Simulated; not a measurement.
# EuSi2Ni2: parallel and opposed starts, part 2 of 2

Aim: find out whether EuSi2Ni2 carries moments, and which collinear order costs least.

Plane-wave spin-polarised DFT; first run at PBEsol with U = 6 eV on Eu f; each input names its own settings.

So far. Step 2 (Start 1: ferro +++): The run ends ferromagnetic, with moments up to 6.84 μB; some typed moments fell under 0.15 μB. Step 3 (Run 2 (ferri ++−)): The run ends ferromagnetic, with moments up to 6.84 μB; some typed moments fell under 0.15 μB.

In doubt: couplings from runs with rigid moments are approximate, which bears on exchange couplings and what follows from them.

**5. Start 4: antiferro q=(0,1/2,0) +−−++−**

Level of this step: PBEsol with U = 6 eV on Eu f; plane-wave spin-polarised DFT, collinear, default PAW files, self-consistent single point.

The cell is doubled to 10 atoms to hold this order.

input.yaml reads:

```yaml
crystal:
  lattice:
    - [-2.0057314757, 2.0057314757, 4.8622627072]
    - [4.0114629514, -4.0114629514, 9.7245254144]
    - [2.0057314757, 2.0057314757, -4.8622627072]
  atoms:
    - { symbol: Eu, position: [0.0, 0.0, 0.0], spin: 7.0 }
    - { symbol: Eu, position: [0.0, 0.5, 0.0], spin: -7.0 }
    - { symbol: Si, position: [0.63324581, 0.316622905, 0.0] }
    - { symbol: Si, position: [0.63324581, 0.816622905, 0.0] }
    - { symbol: Si, position: [0.36675419, 0.183377095, 0.0] }
    - { symbol: Si, position: [0.36675419, 0.683377095, 0.0] }
    - { symbol: Ni, position: [0.25, 0.375, 0.5], spin: -1.0 }
    - { symbol: Ni, position: [0.25, 0.875, 0.5], spin: 1.0 }
    - { symbol: Ni, position: [0.75, 0.125, 0.5], spin: 1.0 }
    - { symbol: Ni, position: [0.75, 0.625, 0.5], spin: -1.0 }
magnetization:
  spin_polarized: true
kpoints:
  mp_grid: { grid: [14, 7, 14] }
hamiltonian:
  xc: pbesol
  hubbard:
    sites: [{ species: Eu, l: f, u_eff: 6.0 }]
    projectors: ortho-atomic
scf:
  occupations: { method: fermi_dirac, width: 0.05 }
checkpoint:
  write: ground.run
  compress: false
  write_wavefunctions: false
  write_every: 100000
```

Command:

```console
$ dft run input.yaml --threads 4 --pin off --max-ram 8192MiB --backend cpu --events-out ev --progress --plain --runs-dir out
```

Numbers of over 12 decimals in the logs are rounded to 6 here.

The log of the run:

```text
Engine: dft, x86_64-unknown-linux-gnu
Pseudopotentials: kind: paw
Pseudopotential: Eu, paw, valence charge 17, recommended cutoff 420 eV (normal), Eu.paw
Pseudopotential: Si, paw, valence charge 4, recommended cutoff 420 eV (normal), Si.paw
Pseudopotential: Ni, paw, valence charge 18, recommended cutoff 420 eV (normal), Ni.paw
Functional definition: PBEsol
  exchange = pbesol_x
  correlation = pbesol_c
Crystal: 10 atoms, lattice volume = 156.485 Å³
Basis set: ecut = 420 eV, 3053 PW (Γ)
[...]
SCF iter   8: F=—  HF=-43040.847182 eV  |F-HF|=—  |Δ(HF+E_count)|=   1.29e-2  Δρ=2.56e-3 (↑2.56e-3 ↓1.74e-3)  dr2=1.53e-2  dr2_m=3.49e-3  M=-0.000 μB ∫|m|=14.297 μB  β_m=0.90  ethr=5.98e-6  ⟨swp⟩=3.7  Hψ=119278  notcnv=0  defer=6
SCF iter   9: F=—  HF=-43040.851352 eV  |F-HF|=—  |Δ(HF+E_count)|=   4.17e-3  Δρ=4.22e-3 (↑2.62e-3 ↓4.22e-3)  dr2=5.98e-2  dr2_m=2.54e-3  M=0.002 μB ∫|m|=14.287 μB  β_m=0.62  ethr=5.98e-6  ⟨swp⟩=2.1  Hψ=105999  notcnv=0  defer=1  recentre
SCF iter  10: F=—  HF=-43040.853012 eV  |F-HF|=—  |Δ(HF+E_count)|=   1.66e-3  Δρ=7.00e-4 (↑5.28e-4 ↓7.00e-4)  dr2=2.45e-3  dr2_m=8.26e-5  M=-0.000 μB ∫|m|=14.232 μB  β_m=0.64  ethr=5.98e-6  ⟨swp⟩=4.2  Hψ=120666  notcnv=0  defer=16
```

Run time: 5 min. Hardware: 4 threads of Intel Xeon Platinum 8259CL at 2.50GHz (Skylake/Cascade Lake), shared host; peak memory 6.2 GiB.

Residual by cycle:

cycle, log10 residual and a bar from the least value:
```
        1        1.1 ##############################
        2        0.3 ########################
        3        0.5 #########################
        4       -0.3 ###################
        5       -0.6 ################
        6       -2.1 ####
        7       -1.4 ##########
        8       -1.8 ######
        9       -1.2 ###########
       10       -2.6
```

The run was cut off at its time limit.

After 10 cycles the residual stands at 0.0024.

**6. Run 5 (antiferro q=(1/2,1/2,1/2) +−+−−+)**

This order needs a doubled cell of 10 atoms.

input.yaml, the sections that differ from step 5:

```yaml
crystal:
  lattice:
    - [-4.0114629514, 4.0114629514, 9.7245254144]
    - [0.0, 0.0, 9.7245254144]
    - [0.0, 4.0114629514, 0.0]
  atoms:
    - { symbol: Eu, position: [0.0, 0.0, 0.0], spin: 7.0 }
    - { symbol: Eu, position: [0.5, 0.0, 0.0], spin: -7.0 }
    - { symbol: Si, position: [0.0, 0.63324581, 0.0] }
    - { symbol: Si, position: [0.5, 0.63324581, 0.0] }
    - { symbol: Si, position: [0.0, 0.36675419, 0.0] }
    - { symbol: Si, position: [0.5, 0.36675419, 0.0] }
    - { symbol: Ni, position: [0.5, 0.75, 0.5], spin: 1.0 }
    - { symbol: Ni, position: [0.0, 0.75, 0.5], spin: -1.0 }
    - { symbol: Ni, position: [0.0, 0.25, 0.5], spin: -1.0 }
    - { symbol: Ni, position: [0.5, 0.25, 0.5], spin: 1.0 }
kpoints:
  mp_grid: { grid: [7, 14, 14] }
# magnetization, hamiltonian, scf, checkpoint: as in step 5
```

The log of the run:

```text
Engine: dft, x86_64-unknown-linux-gnu
Pseudopotentials: kind: paw
Pseudopotential: Eu, paw, valence charge 17, recommended cutoff 420 eV (normal), Eu.paw
Pseudopotential: Si, paw, valence charge 4, recommended cutoff 420 eV (normal), Si.paw
Pseudopotential: Ni, paw, valence charge 18, recommended cutoff 420 eV (normal), Ni.paw
Functional definition: PBEsol
  exchange = pbesol_x
  correlation = pbesol_c
Crystal: 10 atoms, lattice volume = 156.485 Å³
Basis set: ecut = 420 eV, 3049 PW (Γ)
[...]
SCF iter  12: F=—  HF=-43040.867820 eV  |F-HF|=—  |Δ(HF+E_count)|=   3.14e-4  Δρ=3.52e-4 (↑3.52e-4 ↓3.51e-4)  dr2=5.28e-4  dr2_m=6.98e-5  M=-0.000 μB ∫|m|=14.337 μB  β_m=0.86  ethr=2.33e-6  ⟨swp⟩=2.8  Hψ=62585  notcnv=0  defer=1
SCF iter  13: F=—  HF=-43040.868250 eV  |F-HF|=—  |Δ(HF+E_count)|=   4.30e-4  Δρ=1.52e-4 (↑1.52e-4 ↓1.48e-4)  dr2=7.59e-5  dr2_m=1.44e-5  M=0.000 μB ∫|m|=14.338 μB  β_m=0.85  ethr=4.33e-7  ⟨swp⟩=3.2  Hψ=84161  notcnv=0  defer=9
Initial density: handed on by an earlier stage of this run
Starting moments: Σ|m| = 4 μB on 4 of 10 sites; this step starts from the density that it was given
```

It took 5 min on 4 threads; peak memory 5.1 GiB.

Residual by cycle:

cycle, log10 residual and a bar from the least value:
```
        1        1.1 ##############################
        2        0.3 ##########################
        3        0.6 ###########################
        4       -0.3 ######################
        5       -0.6 ####################
        6       -2.1 ###########
        8       -1.4 ################
        9       -2.1 ###########
       10       -2.5 #########
       11       -2.5 #########
       12       -3.3 #####
       13       -4.1
```

The run was cut off at its time limit.

After 13 cycles the residual stands at 7.6e-5.

**7. Ranking**

Lowest of the starts tried; no proof of the ground state; magnetic atoms are those with over 0.25 μB in the lowest state with moments; «order kept» is no where a typed moment turned over or fell under 0.15 μB. Ranking, by row:

```csv
typed order,final state,order kept,energy over the lowest (meV an atom),energy (meV a magnetic atom),largest moment (μB),net moment (μB a cell),atoms
ferro +++,ferromagnetic,no,0,0,6.835,7.156,5
ferri ++-,ferromagnetic,no,0,0,6.835,7.156,5
```

**8. Summary of results**

```json
{
 "lowest of the finished runs": "ferromagnetic (typed ferro +++)",
 "largest site moment in that state": "6.84 μB",
 "net moment a cell in that state": "7.16 μB"
}
```

In words: Of the runs that finished, the ferromagnetic state from the start «ferro +++» lies lowest, with moments up to 6.84 μB. A coupling run on the lowest state with moments reads a negative rotation (-3.9 meV a cell at q = (-0.50, -0.50, -0.50) of its cell, a point of a coarse mesh), so another order, collinear or not, may lie lower; for orders in the ranking the self-consistent energies outweigh this reading. Not in the ranking, since the run did not finish: «antiferro q=(0,1/2,0) +−+−+−», «antiferro q=(0,1/2,0) +−−++−» and «antiferro q=(1/2,1/2,1/2) +−+−−+». When it was cut, «antiferro q=(1/2,1/2,1/2) +−+−−+» had a Harris–Foulkes energy 0.83 meV an atom below the lowest ranked state, so the ranking may miss the ground state.

What this leaves open: Only free energies at a smearing of 0.05 eV are compared; with states at the Fermi level the differences shift at zero width. Only the starts of this study were tried, which is no proof of the ground state: further patterns and wavevectors are not in the ranking. The cell is a computed entry of a database, at its computed volume; whether it is the phase that this substance takes at low temperature was not checked, so the results belong to this structure alone. The 4f shell is half filled, so it carries no orbital moment to first order.

[Logs and program files are shortened in this print: banners, set-up blocks, solver, clock and traceback lines can be left out without a mark of their own.]

[Logs are printed without paths, hosts, clocks, repeated set-up lines and the standing remarks that a program may print on its own settings, such as how far it seeks lower states.]

[Hosts, paths, dates, database ids (printed as entryN), source tags and the programs' standing remarks are cut or masked in the printed files.]

[Where a cell is said to come from a database of computed structures, the database is the Materials Project.]
